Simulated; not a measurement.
## AlNi (Pm-3m): optical mode 3 T1u, moving along [-110] against strain, fitted and tested on a withheld row

The database entry behind the starting cell differs from later determinations by our own check (about 0.2 % short), so it need not match the best structure at ambient conditions.

System: AlNi (Pm-3m), 1 Al and 1 Ni in the cell. From the study “AlNi (Pm-3m): modes against uniaxial strain along [110]”.

Method: DFT LDA, scalar-relativistic, plane waves, PAW; PAW set soft_1. Settings shared by all rows: cutoff 420 eV. These are harmonic frequencies at zero temperature: anharmonic shifts, linewidths and thermal expansion are left out. The runs are without spin polarisation, although the cell has an odd electron count. The PAW files were made for PBE; the program adapts parts of them to the functional of the run, but their partial waves stay those of PBE, an approximation that was not tested in this session. Only the zone centre was solved, so an instability at another wavevector cannot show here.

Optical modes are counted from below at rest and tracked from member to member by their patterns, and modes that stay within 0.3 cm⁻¹ of each other stand once; labels, where given, are those at rest; the edges not held and the atoms are relaxed in each cell; all runs use 16×16×16 k points and Methfessel-Paxton smearing of 0.2 eV.

Results; the value marked ? is withheld:

| strain (%) | optical mode 3 T1u, moving along [-110] (cm⁻¹) |
| --- | --- |
| -4 | 288.37 |
| -3 | 293.49 |
| -2 | 298.30 |
| -1 | 302.85 |
| 0 | 307.26 |
| 1 | ? |
| 2 | 315.20 |
| 3 | 318.56 |
| 4 | 321.60 |

Q: Choose a law, fit it, and give the withheld optical mode 3 T1u, moving along [-110] (strain = 1 %).

**Law.** A mode that keeps its pattern shifts smoothly with strain, linearly at first; a cubic holds the slope and its change. In symbols, ω = c0 + c1 x + c2 x² + c3 x³, x in %, with optical mode 3 T1u, moving along [-110] in cm⁻¹.

**Fit.** Least squares on 8 rows gives c0 = 307.283, c1 = 4.2408, c2 = -0.14235 and c3 = -0.0056416.

| strain (%) | computed | fit | computed − fit |
| --- | --- | --- | --- |
| -4 | 288.37 | 288.403 | -0.033 |
| -3 | 293.49 | 293.432 | 0.058 |
| -2 | 298.30 | 298.277 | 0.023 |
| -1 | 302.85 | 302.905 | -0.055 |
| 0 | 307.26 | 307.283 | -0.023 |
| 2 | 315.20 | 315.150 | 0.050 |
| 3 | 318.56 | 318.572 | -0.012 |
| 4 | 321.60 | 321.608 | -0.008 |

At zero strain the mode shifts by 4.24 cm⁻¹, or 1.38 %, for each percent of strain.

**Prediction.** At strain = 1 % the law predicts 311.376 cm⁻¹. The computed value is 311.40 cm⁻¹, 0.024 above the prediction (under 0.1 % of it). The row lies between fitted rows, so this is an interpolation. The miss is smaller than the rms residual of the fit, 0.038.

Measured cost of this study's runs, whether or not they are used above (LDA, AlNi, 2 atoms, cutoff 420 eV), all on 4 threads of Intel Xeon Platinum 8375C at 2.90GHz (Ice Lake), shared host:

| run | k-mesh | runs | wall time |
| --- | --- | --- | --- |
| cell relaxation | 8×8×8 | 1 | 2.1 s |
| cell relaxation | 14×14×14 | 1 | 4.6 s |
| cell relaxation | 16×16×16 | 9 | 5 to 32 s each |
| DFPT phonons | 16×16×16 | 9 | 13 to 51 s each |

[Hosts, paths, dates, database ids (printed as entryN), source tags and the programs' standing remarks are cut or masked in the printed files.]
